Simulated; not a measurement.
An input for the program (BiSI (Pnma)):

```yaml
crystal:
  lattice:
    - [8.46, 0.0, 0.0]
    - [0.0, 4.14, 0.0]
    - [0.0, 0.0, 10.15]
  atoms:
    - { symbol: Bi, position: [0.1320060438, 0.25, 0.8749176334] }
    - { symbol: Bi, position: [0.8679939562, 0.75, 0.1250823666] }
    - { symbol: Bi, position: [0.6320060438, 0.25, 0.6250823666] }
    - { symbol: Bi, position: [0.3679939562, 0.75, 0.3749176334] }
    - { symbol: S, position: [0.8388815595, 0.25, 0.9515667406] }
    - { symbol: S, position: [0.1611184405, 0.75, 0.0484332594] }
    - { symbol: S, position: [0.3388815595, 0.25, 0.5484332594] }
    - { symbol: S, position: [0.6611184405, 0.75, 0.4515667406] }
    - { symbol: I, position: [0.5138404641, 0.25, 0.16973539] }
    - { symbol: I, position: [0.4861595359, 0.75, 0.83026461] }
    - { symbol: I, position: [1.0138404641, 0.25, 0.33026461] }
    - { symbol: I, position: [-0.0138404641, 0.75, 0.66973539] }
kpoints:
  mp_grid: { grid: [2, 4, 2] }
  band_path:
    path:
      - [0.0, 0.0, 0.0]
      - [0.5, 0.0, 0.0]
      - [0.5, 0.5, 0.0]
      - [0.0, 0.5, 0.0]
      - [0.0, 0.0, 0.5]
      - [0.5, 0.0, 0.5]
      - [0.5, 0.5, 0.5]
      - [0.0, 0.5, 0.5]
      - [0.0, 0.0, 0.4]
      - [0.3, 0.0, 0.5]
    npoints: 1
hamiltonian:
  xc: hse06
scf:
  occupations: { method: fixed }
  n_extra_bands: 16
magnetization:
  noncollinear: true
  spin_orbit: true
output:
  eigenvalues: true
  write_density: true
  write_potential: true
  elf: true
  volumetric_format: npy
```

The database entry behind the starting cell differs from later determinations by our own check (about 0.6 % short), so it need not match the best structure at ambient conditions.

```sh
dft run input.yaml --threads 3 --pin off --max-ram 92160MiB --backend cuda --events-out ev --progress --plain --runs-dir out --devices 1 --max-vram 13GiB
```

Q: Estimate wall time and host memory on 1 × NVIDIA H100 80GB HBM3 (shared by 6 runs) with 3 threads of AMD EPYC 7R13 (Zen 3), shared host.

It took 6 min; on shared hardware allow 3 min to 12 min. Peak host memory was 3.9 GiB. The sizes that set the cost: 6893 plane waves a state, 12 irreducible k points and 19 SCF cycles.

Exact exchange couples every pair of k points and filled bands, so it costs far more than a semilocal run.

[Paths, hosts, dates, memory and timing lines, banners, echoed tables and standing remarks are left out of the program output.]

[Logs are printed without paths, hosts, clocks, repeated set-up lines and the standing remarks that a program may print on its own settings, such as how far it seeks lower states.]

[Runs of the session that timed out or met a known fault of the program may be left out.]

[Cells called generated may have been cut or substituted from an entry of the Crystallography Open Database or the Materials Project.]

[Hosts, paths, dates, database ids (printed as entryN), source tags and the programs' standing remarks are cut or masked in the printed files.]
